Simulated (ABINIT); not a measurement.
# How the form of the self-energy moves the gap of AgBr (Bromargyrite), part 2 of 2

Aim: compare treatments of exchange, screening and correlation for the gap of AgBr (Bromargyrite).

ABINIT 10.8.3; PBE and many-body steps on it, plane waves. Known limits of the many-body steps: not at the basis limit; d shell near the gap, gap tends to lie low; no spin-orbit coupling.

So far. Step 5 (G0W0, von der Linden-Horsch plasmon pole): Against G0W0 in ABINIT (6×6×6 mesh, 139 bands, screening to 176.9 eV, Godby-Needs plasmon pole), the gap moves by −0.192 eV. Step 6 (G0W0, Engel-Farid plasmon pole): Against G0W0 in ABINIT (6×6×6 mesh, 139 bands, screening to 176.9 eV, Godby-Needs plasmon pole), the gap moves by −0.097 eV.

## Step 7: One-shot COHSEX

This step: one-shot COHSEX on PBE, plane waves, norm-conserving pseudopotentials.

run.abi reads:

```
acell 3*1.0 Angstrom
rprim 
  0.000000000000 2.887250000000 2.887250000000
  2.887250000000 0.000000000000 2.887250000000
  2.887250000000 2.887250000000 0.000000000000
ntypat 2
znucl 47 35
natom 2
typat 1 2
xred 
  0.000000000000 0.000000000000 0.000000000000
  0.500000000000 0.500000000000 0.500000000000
pp_dirpath "pseudos"
pseudos "Ag.upf, Br.upf"
ecut 37
ngkpt 6 6 6
nshiftk 1
shiftk 0 0 0
kptopt 1
chksymbreak 0
istwfk *1
occopt 1
irdwfk 1
optdriver 4
nband 139
gwcalctyp 7
ecutsigx 37
symsigma 1
nkptgw 2
kptgw 
  0.5000000000 0.0000000000 0.0000000000
  0.0000000000 0.0000000000 0.0000000000
bdgw 
  12 15
  11 17
ecuteps 6.5
irdscr 1
indata_prefix "in"
outdata_prefix "out"
tmpdata_prefix "tmp"
```

Started as:

```console
$ OMP_NUM_THREADS=1 mpirun -n 8 abinit run.abi > log
```

The program printed:

```text
.Version 10.8.3 of ABINIT. v10.8.2 released Aug 2026.

 Symmetries : space group Fm -3 m (#225); Bravais cF (face-center cubic)
[... echo of the input left out ...]
== DATASET  1 ==================================================================
-   mpi_nproc: 8, omp_nthreads: 1 (-1 if OMP is not activated)

--- !DatasetInfo
iteration_state: {dtset: 1, }
dimensions: {natom: 2, nkpt: 16, mband: 139, nsppol: 1, nspinor: 1, nspden: 1, mpw: 3515, }
cutoff_energies: {ecut:  37.0, pawecutdg:  -1.0, }
[...]
Band     E0 <VxcDFT>   SigX SigC(E0)      Z dSigC/dE  Sig(E)    E-E0       E
[...]
16  14.594 -11.302  -6.464  -5.791   1.000   0.000 -12.255  -0.954  13.640
       17  14.594 -11.302  -6.464  -5.791   1.000   0.000 -12.255  -0.954  13.640

== END DATASET(S) ==============================================================
================================================================================

 -outvars: echo values of variables after computation  --------
           etotal      0.0000000000E+00
            nband         139
             nkpt          16
          spgroup         225
 [... the other variables as echoed above ...]

 Calculation completed.
```

Elapsed: 3.2 s, on 8 MPI ranks of Arm Neoverse V2, shared host; peak memory 1.4 GiB.

This step gave:

```yaml
quasiparticle_gap_on_the_points_computed: 2.304 eV
starting_gap_on_the_mesh: 0.6764 eV
k_of_the_valence_top: 0.5, 0, 0
k_of_the_conduction_bottom: 0, 0, 0
least_direct_quasiparticle_gap_on_the_computed_points: 4.408 eV
```

Against G0W0 in ABINIT (6×6×6 mesh, 139 bands, screening to 176.9 eV, Godby-Needs plasmon pole), the gap moves by +0.656 eV.

## Step 8: One-shot Hartree-Fock

This step: one-shot Hartree-Fock on PBE, plane waves, norm-conserving pseudopotentials.

Edit run.abi of step 7 so:

```diff
@@ -24,4 +24,4 @@
 optdriver 4
-nband 139
-gwcalctyp 7
+nband 17
+gwcalctyp 5
 ecutsigx 37
@@ -35,4 +35,4 @@
   11 17
-ecuteps 6.5
-irdscr 1
+ixc_sigma 40
+fftgw 31
 indata_prefix "in"
```

The program printed:

```text
.Version 10.8.3 of ABINIT. v10.8.2 released Aug 2026.

 Symmetries : space group Fm -3 m (#225); Bravais cF (face-center cubic)
[... echo of the input left out ...]
== DATASET  1 ==================================================================
-   mpi_nproc: 8, omp_nthreads: 1 (-1 if OMP is not activated)

--- !DatasetInfo
iteration_state: {dtset: 1, }
dimensions: {natom: 2, nkpt: 16, mband: 17, nsppol: 1, nspinor: 1, nspden: 1, mpw: 3515, }
cutoff_energies: {ecut:  37.0, pawecutdg:  -1.0, }
[...]
Band     E0 <VxcDFT>   SigX SigC(E0)      Z dSigC/dE  Sig(E)    E-E0       E
[...]
16  14.594 -11.302  -6.464   0.000   1.000   0.000  -6.464   4.837  19.432
       17  14.594 -11.302  -6.464   0.000   1.000   0.000  -6.464   4.837  19.432

== END DATASET(S) ==============================================================
================================================================================

 -outvars: echo values of variables after computation  --------
           etotal      0.0000000000E+00
            nband          17
             nkpt          16
          spgroup         225
 [... the other variables as echoed above ...]

 Calculation completed.
```

It took 2.8 s on 8 MPI ranks; peak memory 0.25 GiB.

This step gave:

```yaml
quasiparticle_gap_on_the_points_computed: 8.814 eV
starting_gap_on_the_mesh: 0.6764 eV
k_of_the_valence_top: 0.5, 0, 0
k_of_the_conduction_bottom: 0, 0, 0
least_direct_quasiparticle_gap_on_the_computed_points: 9.893 eV
```

Against G0W0 in ABINIT (6×6×6 mesh, 139 bands, screening to 176.9 eV, Godby-Needs plasmon pole), the gap moves by +7.166 eV.

## Step 9: Side by side

Times are wall times on 8 MPI ranks of Arm Neoverse V2, shared host, good to a factor of about two. A run's time includes the screening step that it read.

```csv
run,mesh,bands,screening cutoff (eV),DFT gap (eV),gap on the mesh (eV),direct (eV),ε∞ used,time
"G0W0, Godby-Needs plasmon pole",6×6×6,139,176.9,0.676,1.648,3.715,5.96,2.3 min
"G0W0, von der Linden-Horsch plasmon pole",6×6×6,139,176.9,0.676,1.456,3.767,5.96,2.2 min
"G0W0, Engel-Farid plasmon pole",6×6×6,139,176.9,0.676,1.551,3.641,5.96,2.2 min
one-shot COHSEX,6×6×6,139,176.9,0.676,2.304,4.408,5.96,2.1 min
one-shot Hartree-Fock,6×6×6,-,-,0.676,8.814,9.893,-,2.8 s
```

## Step 10: What came out

```yaml
g0w0_godby_needs_plasmon_pole: 1.648 eV
g0w0_von_der_linden_horsch_plasmon_pole: 1.456 eV
g0w0_engel_farid_plasmon_pole: 1.551 eV
one_shot_cohsex: 2.304 eV
one_shot_hartree_fock: 8.814 eV
known_limits: not at the basis limit; d shell near the gap, gap tends to lie low; no spin-orbit coupling
```

**Reading.** G0W0, von der Linden-Horsch plasmon pole: −0.192 eV against G0W0, Godby-Needs plasmon pole. G0W0, Engel-Farid plasmon pole: −0.097 eV against G0W0, Godby-Needs plasmon pole. One-shot COHSEX: +0.656 eV against G0W0, Godby-Needs plasmon pole. One-shot Hartree-Fock: +7.166 eV against G0W0, Godby-Needs plasmon pole. Bare exchange alone opens the gap to 8.81 eV; against G0W0, correlation takes back 7.17 eV. Static COHSEX lies above G0W0: it lacks the factor Z and overstates the Coulomb hole of the filled states. Bands and cutoff are finite, so the gap is not at the basis limit. The miss can reach some tenths of an eV and take either sign; the mesh is an error of its own. In the G0W0 runs levels were corrected at 2 k points alone, so a gap called «on the mesh» is the least over those, and an edge elsewhere would be missed. A d shell, filled or nearly so, lies near the gap. One-shot GW converges very slowly in bands there, not always from below, and on a semilocal start the gap tends to come out low; starts rich in exact exchange can overshoot instead. The many-body steps are scalar-relativistic: spin-orbit coupling is not in them.

[Paths, hosts, dates, memory and timing lines, banners, echoed tables and standing remarks are left out of the program output.]

[Logs are printed without paths, hosts, clocks, repeated set-up lines and the standing remarks that a program may print on its own settings, such as how far it seeks lower states.]

[Runs of the session that timed out or met a known fault of the program may be left out.]

[Hosts, paths, dates, database ids (printed as entryN), source tags and the programs' standing remarks are cut or masked in the printed files.]

[G0W0 gaps are taken among the corrected bands and points alone; a level outside them can change the order at an edge.]

[Where the unnamed code stands beside ABINIT at settings called matched, ABINIT's density can come from a denser mesh and the files from another edition; pairs whose starting gaps differed by over 0.03 eV were left out, so agreement reads better than it is.]
